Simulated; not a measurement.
# Bands by layer and vacuum level of the (110) face of WSi2 (12-atom slab)

Wanted: the bands by layer, the work function or ionisation potential, and valence spectra of the (110) face of WSi2 (12-atom slab). Spin–orbit coupling is left out of the bands unless a step names it.

Calculated with an electronic-structure code; DFT, PBE, plane-wave PAW, scalar-relativistic; PAW set soft_1.

**1. Set-up**

The cell holds 12 atoms: 8 Si and 4 W. Cell: a = 4.527 Å, b = 4.545 Å, c = 22.817 Å, α = 90.0°, β = 90.0°, γ = 120.1°. It derives from Si2W. How the cell was made: stoichiometric; both faces alike. Regions: L1, 3 atoms (2 Si and 1 W); L2, 3 atoms (1 W and 2 Si); L3, 3 atoms (2 Si and 1 W); rest, 3 atoms (2 Si and 1 W). Vacuum lies along c.

**2. Relaxing the atoms**

Levels and vacuum steps follow bond lengths, so the atoms are relaxed first. 6 atoms are held to stand for the bulk.

The input, input.yaml:

```yaml
crystal:
  lattice:
    - [4.5267083761, 0.0, 0.0]
    - [-2.2816823135, 3.930769225, 0.0]
    - [0.0, 0.0, 22.8174993201]
  atoms:
    - { symbol: Si, position: [0.3306, 0.6653, 0.649391904] }
    - { symbol: Si, position: [0.6694, 0.3347, 0.649391904] }
    - { symbol: W, position: [1.0, 1.0, 0.649391904] }
    - { symbol: W, position: [1.0, 0.5, 0.549797301] }
    - { symbol: Si, position: [0.3306, 0.1653, 0.549797301] }
    - { symbol: Si, position: [0.6694, 0.8347, 0.549797301] }
    - { symbol: Si, position: [0.3306, 0.6653, 0.450202699] }
    - { symbol: W, position: [1.0, 1.0, 0.450202699] }
    - { symbol: Si, position: [0.6694, 0.3347, 0.450202699] }
    - { symbol: Si, position: [0.3306, 0.1653, 0.350608096] }
    - { symbol: Si, position: [0.6694, 0.8347, 0.350608096] }
    - { symbol: W, position: [1.0, 0.5, 0.350608096] }
kpoints:
  mp_grid: { grid: [8, 8, 1] }
scf:
  occupations: { method: fermi_dirac, width: 0.05 }
  n_extra_bands: 11
hamiltonian:
  xc: pbe
  pseudopotentials: { kind: paw, paw: { folder: soft_1 } }
output:
  forces: true
  write_potential: true
  volumetric_format: []
relax:
  f_tol: 0.03
  max_steps: 45
  constraints: [{ sites: [3, 4, 5, 6, 7, 8] }]
```

On the command line:

```sh
$ dft run input.yaml --threads 4 --pin off --max-ram 14336MiB --backend cpu --events-out ev --progress --plain --runs-dir out
```

Numbers of over 12 decimals in the logs are rounded to 6 here.

The program printed:

```text
scf.n_extra_bands = 11 over 44 filled bands (N_el = 88.0): the run solves 55 bands
Engine: dft, x86_64-unknown-linux-gnu
Pseudopotentials: kind: paw
Pseudopotential: Si, paw, valence charge 4, recommended cutoff 420 eV (normal), soft_1/Si.paw
Pseudopotential: W, paw, valence charge 14, recommended cutoff 420 eV (normal), soft_1/W.paw
Functional definition: PBE
  parameter kappa = 0.804
  parameter beta = 0.066725
  exchange = pbe_x(kappa = kappa, mu = beta*pi^2/3)
  correlation = pbe_c(beta = beta)
Crystal: 12 atoms, lattice volume = 406.002 Å³
Basis set: ecut = 420 eV, 7939 PW (Γ), exchange–correlation on 64×64×320 points (8 copies of the dense FFT grid, shifted against one another)
Bands: 55, of which v1, the nominal top of the filled ones, is band 44 counted from 1 (43 counted from 0)
Symmetry: 8 space group operations
Space group: Cmme (ITA 67), of the structure as read, at distance tolerance 7.4e-5 Å
k-points: 21 of 64
Non-local potential: Si, projectors of the file, l = 0: 2, l = 1: 2, l = 2: 1
Non-local potential: W, projectors of the file, l = 0: 3, l = 1: 2, l = 2: 2, l = 3: 1
PAW form: soft (Blöchl's): semilocal exchange-correlation on the pseudo side does not see the compensation charge
PAW one-centre angular grid: Si, 110 points (default); XC on 64 Gauss nodes
PAW one-centre angular grid: W, 590 points (default); XC on 64 Gauss nodes
Initial density: superposition of atomic densities (neutral atoms: chi_scale 0, normalization atom)
Initial wavefunctions: pseudopotential atomic-orbital guess
Functional: x = pbe(κ = 0.804, μ = 0.219515), c = pbe(β = 0.066725)
SCF iter   1: F=—  HF=-46631.838367 eV  |F-HF|=—  |Δ(HF+E_count)|=         —  Δρ=3.19e-2  dr2=1.60e1  ethr=3.10e-3  ⟨swp⟩=12.6  Hψ=7042  notcnv=0  defer=1
preconditioner: auto → LDOS  [metal: Δε(μ)=0.012 eV  Ē_g=6.970 eV  σ=0.050 eV  W_gap=0.06  n_scr=76 (ndim 8)  ℏωp=13.8 eV  f_vac=0.504  D(μ)=4.37/eV (n_scr^D=10)  β→1.0]
SCF iter   2: F=—  HF=-46629.862125 eV  |F-HF|=—  |Δ(HF+E_count)|=    1.98e0  Δρ=2.01e-2  dr2=6.54e0  ethr=3.10e-3  ⟨swp⟩=4.9  Hψ=3160  notcnv=0  defer=41
SCF iter   3: F=—  HF=-46629.054830 eV  |F-HF|=—  |Δ(HF+E_count)|=   8.07e-1  Δρ=5.56e-3  dr2=7.53e-1  ethr=3.10e-3  ⟨swp⟩=3.9  Hψ=2570  notcnv=0  defer=39
SCF iter   4: F=—  HF=-46628.916477 eV  |F-HF|=—  |Δ(HF+E_count)|=   1.38e-1  Δρ=1.75e-3  dr2=1.10e-1  ethr=8.56e-4  ⟨swp⟩=3.2  Hψ=2292  notcnv=0  defer=44
SCF iter   5: F=—  HF=-46628.908087 eV  |F-HF|=—  |Δ(HF+E_count)|=   8.39e-3  Δρ=7.25e-4  dr2=9.18e-3  ethr=1.25e-4  ⟨swp⟩=2.6  Hψ=1709  notcnv=0  defer=44
SCF iter   6: F=—  HF=-46628.908607 eV  |F-HF|=—  |Δ(HF+E_count)|=   5.20e-4  Δρ=2.69e-4  dr2=5.01e-4  ethr=1.04e-5  ⟨swp⟩=2.4  Hψ=1778  notcnv=0  defer=44
SCF iter   7: F=—  HF=-46628.908736 eV  |F-HF|=—  |Δ(HF+E_count)|=   1.29e-4  Δρ=8.30e-5  dr2=4.50e-5  ethr=5.70e-7  ⟨swp⟩=3.4  Hψ=2378  notcnv=0  defer=44
SCF iter   8: F=-46628.908764 eV  HF=-46628.908762 eV  |F-HF|=2.76e-6  |Δ(HF+E_count)|=   2.53e-5  Δρ=2.72e-5  dr2=5.90e-6  ethr=2.56e-8  ⟨swp⟩=15.3  Hψ=12403  notcnv=0
SCF 1 converged in 8 iterations: F = -46628.908764 eV  dr2 = 5.90e-6
  greatest PAW one-centre occupation: 0.999 electrons in one spin orbital (limit 2), on the W atom at site 7 (counted from 0), in its partial waves of l = 0
relax step   1: F+E_penalty+E_count = -46628.90876449 eV  Δ(F+E_penalty+E_count) = +0.000e0 eV  max|allowed force component| = 1.810e0 eV/Å  Δτ_max = 0.0000 Å  (8 SCF iters, dr2 threshold 2.25e-5 eV, accepted)
Initial density: handed on by an earlier stage of this run
Initial wavefunctions: those handed on with the density
iter 1 solved again at ethr=5.90e-4 eV; its pass at ethr=3.10e-3 eV (dr2=5.19e-1 eV) is discarded
SCF iter   1: F=—  HF=-46629.209551 eV  |F-HF|=—  |Δ(HF+E_count)|=         —  Δρ=9.43e-3  dr2=5.14e-1  ethr=5.90e-4  ⟨swp⟩=2.2  Hψ=5543  notcnv=0  defer=41
preconditioner: auto → LDOS  [metal: Δε(μ)=0.030 eV  Ē_g=6.766 eV  σ=0.050 eV  W_gap=0.15  n_scr=76 (ndim 8)  ℏωp=13.8 eV  f_vac=0.522  D(μ)=4.92/eV (n_scr^D=10)  β→1.0]
SCF iter   2: F=—  HF=-46629.208607 eV  |F-HF|=—  |Δ(HF+E_count)|=   9.44e-4  Δρ=4.98e-3  dr2=5.90e-1  ethr=5.84e-4  ⟨swp⟩=4.3  Hψ=2563  notcnv=0  defer=43
SCF iter   3: F=—  HF=-46629.114064 eV  |F-HF|=—  |Δ(HF+E_count)|=   9.45e-2  Δρ=1.28e-3  dr2=1.03e-2  ethr=5.84e-4  ⟨swp⟩=3.4  Hψ=2060  notcnv=0  defer=45
SCF iter   4: F=—  HF=-46629.114201 eV  |F-HF|=—  |Δ(HF+E_count)|=   1.37e-4  Δρ=5.56e-4  dr2=4.15e-3  ethr=1.17e-5  ⟨swp⟩=3.0  Hψ=2559  notcnv=0  defer=48
SCF iter   5: F=—  HF=-46629.113517 eV  |F-HF|=—  |Δ(HF+E_count)|=   6.85e-4  Δρ=1.63e-4  dr2=5.28e-4  ethr=4.71e-6  ⟨swp⟩=2.1  Hψ=1691  notcnv=0  defer=48
SCF iter   6: F=-46629.113579 eV  HF=-46629.113570 eV  |F-HF|=9.34e-6  |Δ(HF+E_count)|=   5.30e-5  Δρ=4.45e-5  dr2=1.10e-5  ethr=1.14e-7  ⟨swp⟩=13.6  Hψ=12439  notcnv=0
SCF 2 converged in 6 iterations: F = -46629.113579 eV  dr2 = 1.10e-5
relax step   2: F+E_penalty+E_count = -46629.11357910 eV  Δ(F+E_penalty+E_count) = -2.048e-1 eV  max|allowed force component| = 1.450e0 eV/Å  Δτ_max = 0.1951 Å  (6 SCF iters, dr2 threshold 1.00e-4 eV, accepted)
SCF iter   1: F=—  HF=-46629.249466 eV  |F-HF|=—  |Δ(HF+E_count)|=         —  Δρ=3.45e-3  dr2=1.31e-1  ethr=7.31e-4  ⟨swp⟩=5.2  Hψ=2703  notcnv=0  defer=42
preconditioner: auto → LDOS  [metal: Δε(μ)=0.043 eV  Ē_g=6.659 eV  σ=0.050 eV  W_gap=0.21  n_scr=76 (ndim 8)  ℏωp=13.8 eV  f_vac=0.516  D(μ)=5.03/eV (n_scr^D=10)  β→1.0]
SCF iter   2: F=—  HF=-46629.248999 eV  |F-HF|=—  |Δ(HF+E_count)|=   4.67e-4  Δρ=2.37e-3  dr2=1.23e-1  ethr=1.49e-4  ⟨swp⟩=3.6  Hψ=2658  notcnv=0  defer=42
SCF iter   3: F=—  HF=-46629.227566 eV  |F-HF|=—  |Δ(HF+E_count)|=   2.14e-2  Δρ=5.17e-4  dr2=2.34e-3  ethr=1.39e-4  ⟨swp⟩=2.4  Hψ=1827  notcnv=0  defer=42
SCF iter   4: F=—  HF=-46629.227242 eV  |F-HF|=—  |Δ(HF+E_count)|=   3.24e-4  Δρ=1.65e-4  dr2=2.94e-4  ethr=2.66e-6  ⟨swp⟩=3.1  Hψ=2460  notcnv=0  defer=42
SCF iter   5: F=-46629.227248 eV  HF=-46629.227237 eV  |F-HF|=1.08e-5  |Δ(HF+E_count)|=   4.88e-6  Δρ=4.49e-5  dr2=1.13e-5  ethr=1.14e-7  ⟨swp⟩=13.2  Hψ=12170  notcnv=0
SCF 3 converged in 5 iterations: F = -46629.227248 eV  dr2 = 1.13e-5
relax step   3: F+E_penalty+E_count = -46629.22724780 eV  Δ(F+E_penalty+E_count) = -1.137e-1 eV  max|allowed force component| = 1.125e-1 eV/Å  Δτ_max = 0.0704 Å  (5 SCF iters, dr2 threshold 1.00e-4 eV, accepted)
[...]
relax step   4: F+E_penalty+E_count = -46629.23188040 eV  Δ(F+E_penalty+E_count) = -4.633e-3 eV  max|allowed force component| = 4.322e-2 eV/Å  Δτ_max = 0.0134 Å  (6 SCF iters, accepted)
SCF iter   1: F=—  HF=-46629.232382 eV  |F-HF|=—  |Δ(HF+E_count)|=         —  Δρ=2.68e-4  dr2=5.67e-4  ethr=1.12e-5  ⟨swp⟩=2.0  Hψ=2195  notcnv=0  defer=43
preconditioner: auto → LDOS  [metal: Δε(μ)=0.048 eV  Ē_g=6.663 eV  σ=0.050 eV  W_gap=0.24  n_scr=76 (ndim 8)  ℏωp=13.8 eV  f_vac=0.515  D(μ)=5.07/eV (n_scr^D=10)  β→1.0]
SCF iter   2: F=—  HF=-46629.232328 eV  |F-HF|=—  |Δ(HF+E_count)|=   5.38e-5  Δρ=2.40e-4  dr2=5.81e-4  ethr=6.45e-7  ⟨swp⟩=3.0  Hψ=2422  notcnv=0  defer=43
SCF iter   3: F=—  HF=-46629.232185 eV  |F-HF|=—  |Δ(HF+E_count)|=   1.43e-4  Δρ=2.60e-5  dr2=8.66e-6  ethr=6.45e-7  ⟨swp⟩=2.0  Hψ=1664  notcnv=0  defer=43
SCF iter   4: F=—  HF=-46629.232379 eV  |F-HF|=—  |Δ(HF+E_count)|=   1.94e-4  Δρ=1.63e-5  dr2=3.61e-6  ethr=9.84e-9  ⟨swp⟩=3.0  Hψ=2422  notcnv=0  defer=43
SCF iter   5: F=—  HF=-46629.232378 eV  |F-HF|=—  |Δ(HF+E_count)|=   6.14e-7  Δρ=3.77e-6  dr2=1.34e-7  ethr=4.11e-9  ⟨swp⟩=2.0  Hψ=1625  notcnv=0  defer=43
SCF iter   6: F=-46629.232378 eV  HF=-46629.232378 eV  |F-HF|=5.55e-9  |Δ(HF+E_count)|=   3.94e-8  Δρ=9.95e-7  dr2=8.22e-9  ethr=1.14e-10  ⟨swp⟩=12.0  Hψ=9320  notcnv=0
SCF 5 converged in 6 iterations: F = -46629.232378 eV  dr2 = 8.22e-9
relax step   5: F+E_penalty+E_count = -46629.23237811 eV  Δ(F+E_penalty+E_count) = -4.977e-4 eV  max|allowed force component| = 2.828e-3 eV/Å  Δτ_max = 0.0051 Å  (6 SCF iters, accepted)
NSCF: frozen V_eff on 21 k-points
the band table was solved once a step of the walk had ended and its energy, with any forces and stress, was formed, with the checks that follow a solve (7179 applications of the Hamiltonian). They found nothing against the state; the energy, forces and stress were not computed again (output.eigenvalues in the input reference)
WARN: The output density's exchange-correlation potential varies sharply where the density is thin. Do not read a vacuum level from v_tot or v_xc, or from such a field of the output density. On a cell that repeats whose density bears no net charge and no dipole along the vacuum's axis use v_es (v_loc + v_h of the components); under efield.dipole_correction with no amplitude use v_es + v_field, which holds any externa [...]
SCF converged after 6 iterations
Free energy (F): -46629.232378 eV
Harris-Foulkes:  -46629.232378 eV  (|F-HF|=5.55e-9)
Internal energy: -46629.189423 eV  (E = F + TS)
E sigma→0 (E₀):  -46629.210901 eV
Entropy (-TS):   -0.042955 eV (-3.580 meV/atom)
Fermi energy:    3.941294 eV
--- Per-component energies (eV) ---
  E_band       = -1397.618392
  E_kinetic    = 2035.850968
  E_local      = -59717.627202  (includes V_loc(G=0)·N_el)
  E_nonlocal   = 73.522018
  E_hartree    = 29095.055323
  E_xc         = -1530.524473
  E_vxc        = -1318.784939  (∫ρ·V_xc dr)
  E_paw        = -38402.716383  (= ΣΔE_a)
  E_vpaw       = -660.700067  (= ΣTr[D̂ρ^β])
  E_aug_tail   = 0.000865  (compensation charges beyond the density's cutoff)
  E_ewald      = 21817.249461
  E_smearing   = -0.042955  (= −TS)
  E_closure    = 0.000000  (closes the sum)
  Σ components = -46629.232378   (vs F -46629.232378, Δ=0.00e0)
--- Forces (eV/Å), atoms counted from 1 ---
  atom   1  Si     0.00228451     0.00132608     0.00282752
  atom   2  Si    -0.00228451    -0.00132608     0.00282752
  atom   3  W      0.00000000    -0.00000000    -0.00260102
  atom   4  W      0.00000000     0.00000000    -0.20309788
  atom   5  Si     0.13008554     0.07551038     0.23376104
  atom   6  Si    -0.13008554    -0.07551038     0.23376104
  atom   7  Si     0.13008554     0.07551038    -0.23376104
  atom   8  W      0.00000000     0.00000000     0.20309788
  atom   9  Si    -0.13008554    -0.07551038    -0.23376104
  atom  10  Si     0.00228451     0.00132608    -0.00282752
  atom  11  Si    -0.00228451    -0.00132608    -0.00282752
  atom  12  W      0.00000000     0.00000000     0.00260102
  max |Σ_I F_I| component: 1.67e-16 eV/Å
--- Band table (eV; the first three rows and the last of 21) ---
  k-point 0: bands = [... 40 lower, 2.8955, 4.1125, 4.1893, 4.2167, 4.3789, 4.5685, 4.5922, 4.6540, ... 7 higher]
  k-point 1: bands = [... 40 lower, 3.0382, 3.5985, 3.7284, 4.1318, 4.1347, 4.2818, 4.3477, 4.5444, ... 7 higher]
  k-point 2: bands = [... 40 lower, 2.8500, 2.9830, 3.5734, 3.6131, 3.7219, 4.1049, 4.5066, 4.8381, ... 7 higher]
  k-point 20: bands = [... 40 lower, 3.1705, 3.2998, 3.6375, 3.9611, 4.0261, 4.3150, 4.9423, 5.5437, ... 7 higher]
--- Relaxed structure (5 steps of the walk, 5 accepted, 0 SCFs on fresh bases) ---
  F+E_penalty+E_count = -46629.23237811 eV   max|allowed force component| = 2.828e-3 eV/Å
  atoms:
    - { symbol: Si, position: [0.323019, 0.661509, 0.652753] }
    - { symbol: Si, position: [0.676981, 0.338491, 0.652753] }
    - { symbol: W, position: [1.0, 1.000000, 0.644284] }
    - { symbol: W, position: [1.0, 0.5, 0.549797301] }
    - { symbol: Si, position: [0.3306, 0.1653, 0.549797301] }
    - { symbol: Si, position: [0.6694, 0.834700, 0.549797301] }
    - { symbol: Si, position: [0.330600, 0.665300, 0.450203] }
    - { symbol: W, position: [1.0, 1.000000, 0.450203] }
    - { symbol: Si, position: [0.6694, 0.3347, 0.450203] }
    - { symbol: Si, position: [0.323019, 0.161509, 0.347247] }
    - { symbol: Si, position: [0.676981, 0.838491, 0.347247] }
    - { symbol: W, position: [1.0, 0.5, 0.355716] }
```

The job ended after 95 s (4 threads of Intel Xeon at 2.50GHz (Skylake/Cascade Lake), shared host; peak memory 1.1 GiB).

The steps of the relaxation:

```tsv
step	energy less that of the first step (eV)	largest force component (eV/Å)
1	0.0000	1.8100
2	-0.2048	1.4502
3	-0.3185	0.1125
4	-0.3231	0.0432
5	-0.3236	0.0028
```

Forces are held to the 8 operations that the run works with; a distortion that breaks them can't arise in this run.

The atoms that moved most (Å):

```tsv
atom	dx	dy	dz	length
W3	0.000	0.000	-0.117	0.117
W12	0.000	0.000	0.117	0.117
Si11	0.026	0.015	-0.077	0.082
Si10	-0.026	-0.015	-0.077	0.082
Si1	-0.026	-0.015	0.077	0.082
Si2	0.026	0.015	0.077	0.082
```

This step gave:

```
free energy               : -46629.2324 eV
energy at zero smearing   : -46629.2109 eV
smearing term TS          : 0.04295 eV
Fermi energy              : 3.941 eV
symmetry operations       : 8
work function, upper face : 4.319 eV
work function, lower face : 4.319 eV
```

The relaxation ends 27 meV an atom lower, with a largest force component of 0.0028 eV/Å on the free atoms.

**3. Layer-resolved bands, DOS and potential**

This is the main run. States are solved along the surface zone's path and weighed by where they lie along the normal, since photoemission sees the top layers.

The input, input.yaml:

```yaml
crystal:
  lattice:
    - [4.5267083761, 0.0, 0.0]
    - [-2.2816823135, 3.930769225, 0.0]
    - [0.0, 0.0, 22.8174993201]
  atoms:
    - { symbol: Si, position: [0.3230189202, 0.6615094601, 0.6527525239] }
    - { symbol: Si, position: [0.6769810798, 0.3384905399, 0.6527525239] }
    - { symbol: W, position: [1.0, 1.0, 0.6442843955] }
    - { symbol: W, position: [1.0, 0.5, 0.549797301] }
    - { symbol: Si, position: [0.3306, 0.1653, 0.549797301] }
    - { symbol: Si, position: [0.6694, 0.8347, 0.549797301] }
    - { symbol: Si, position: [0.3306, 0.6653, 0.450202699] }
    - { symbol: W, position: [1.0, 1.0, 0.450202699] }
    - { symbol: Si, position: [0.6694, 0.3347, 0.450202699] }
    - { symbol: Si, position: [0.3230189202, 0.1615094601, 0.3472474761] }
    - { symbol: Si, position: [0.6769810798, 0.8384905399, 0.3472474761] }
    - { symbol: W, position: [1.0, 0.5, 0.3557156045] }
kpoints:
  mp_grid: { grid: [10, 10, 1] }
scf:
  occupations: { method: fermi_dirac, width: 0.05 }
  n_extra_bands: 11
hamiltonian:
  xc: pbe
  pseudopotentials: { kind: paw, paw: { folder: soft_1 } }
output:
  forces: true
  write_potential: true
  volumetric_format: []
  dos:
    projected: true
    de: 0.05
    e_range: [-30, 12]
    method: { smearing: { sigma: 0.15, scheme: gaussian } }
  eigenstates:
    kpoints:
      - [0.5, 0.0, 0.0]
      - [0.4375, 0.0, 0.0]
      - [0.375, 0.0, 0.0]
      - [0.3125, 0.0, 0.0]
      - [0.25, 0.0, 0.0]
      - [0.1875, 0.0, 0.0]
      # [... 22 more points ...]
      - [0.07142857, 0.07142857, 0.0]
      - [0.03571429, 0.03571429, 0.0]
    e_range: [-8.0, 4.0]
    unfold:
      supercell_matrix: [[1, 0, 0], [0, 1, 0], [0, 0, 1]]
      layers:
        axis: 3
        edges: [0.171943, 0.423236, 0.575888, 0.575988, 0.828056]
```

The program printed:

```text
[...]
Crystal: 12 atoms, lattice volume = 406.002 Å³
Basis set: ecut = 420 eV, 7939 PW (Γ), exchange–correlation on 64×64×320 points (8 copies of the dense FFT grid, shifted against one another)
Bands: 55, of which v1, the nominal top of the filled ones, is band 44 counted from 1 (43 counted from 0)
Symmetry: 8 space group operations
[...]
k-points: 31 of 100
[...]
SCF iter   1: F=—  HF=-46632.422280 eV  |F-HF|=—  |Δ(HF+E_count)|=         —  Δρ=3.25e-2  dr2=1.88e1  ethr=3.10e-3  ⟨swp⟩=11.8  Hψ=10364  notcnv=0  defer=14
[...]
SCF iter  10: F=-46629.224303 eV  HF=-46629.224303 eV  |F-HF|=2.22e-8  |Δ(HF+E_count)|=   5.80e-7  Δρ=1.57e-6  dr2=1.56e-8  ethr=1.14e-10  ⟨swp⟩=29.9  Hψ=17923  notcnv=0
SCF 1 converged in 10 iterations: F = -46629.224303 eV  dr2 = 1.56e-8
[...]
NSCF: frozen V_eff on 30 k-points
WARN: The input density's exchange-correlation potential varies sharply where the density is thin. Do not read a vacuum level from v_tot or v_xc, or from such a field of the output density. On a cell that repeats whose density bears no net charge and no dipole along the vacuum's axis use v_es (v_loc + v_h of the components); under efield.dipole_correction with no amplitude use v_es + v_field, which holds any external [...]
SCF converged after 10 iterations
Free energy (F): -46629.224303 eV
[...]
Internal energy: -46629.174705 eV  (E = F + TS)
E sigma→0 (E₀):  -46629.199504 eV
Entropy (-TS):   -0.049598 eV (-4.133 meV/atom)
Fermi energy:    3.929567 eV
[...]
--- Forces (eV/Å), atoms counted from 1 ---
  atom   1  Si    -0.01083786    -0.00629102     0.00552064
  atom   2  Si     0.01083786     0.00629102     0.00552064
  atom   3  W      0.00000000     0.00000000    -0.01181144
  atom   4  W     -0.00000000     0.00000000    -0.20988438
  atom   5  Si     0.12696703     0.07370019     0.23934978
  atom   6  Si    -0.12696703    -0.07370019     0.23934978
  atom   7  Si     0.12696703     0.07370019    -0.23934978
  atom   8  W     -0.00000000     0.00000000     0.20988438
  atom   9  Si    -0.12696703    -0.07370019    -0.23934978
  atom  10  Si    -0.01083786    -0.00629102    -0.00552064
  atom  11  Si     0.01083786     0.00629102    -0.00552064
  atom  12  W      0.00000000     0.00000000     0.01181144
  max |Σ_I F_I| component: 5.20e-17 eV/Å
--- Band table (eV; the first three rows and the last of 31) ---
  k-point 0: bands = [... 40 lower, 2.8925, 4.1099, 4.1865, 4.2106, 4.3749, 4.5641, 4.5862, 4.6498, ... 7 higher]
  k-point 1: bands = [... 40 lower, 2.9971, 3.7562, 3.8667, 4.1419, 4.2086, 4.3667, 4.4149, 4.5684, ... 7 higher]
  k-point 2: bands = [... 40 lower, 3.0022, 3.1610, 3.5021, 3.8128, 3.9315, 4.1371, 4.2574, 4.6098, ... 7 higher]
  k-point 30: bands = [... 40 lower, 3.1658, 3.2960, 3.6306, 3.9536, 4.0199, 4.3087, 4.9387, 5.5388, ... 7 higher]
```

The job ended after 60 s (4 threads; peak memory 1.2 GiB; 3.8 min of CPU time).

This step gave:

```
free energy                                    : -46629.2243 eV
energy at zero smearing                        : -46629.1995 eV
smearing term TS                               : 0.04960 eV
Fermi energy                                   : 3.930 eV
zero of energy                                 : Fermi level
share of occupied states in no projected shell : 0.0178 of the occupied states in the window
DOS at the Fermi level                         : 6.072 states/eV/cell
work function, upper face                      : 4.335 eV
work function, lower face                      : 4.335 eV
```

(Part 1 of 4 ends here.)

[Logs are printed without paths, hosts, clocks, repeated set-up lines and the standing remarks that a program may print on its own settings, such as how far it seeks lower states.]

[Hosts, paths, dates, database ids (printed as entryN), source tags and the programs' standing remarks are cut or masked in the printed files.]

[Maps of the electrostatic potential energy from the program leave out the sawtooth potential of an applied field or a dipole correction, so their vacuum need not be flat; work functions include it.]
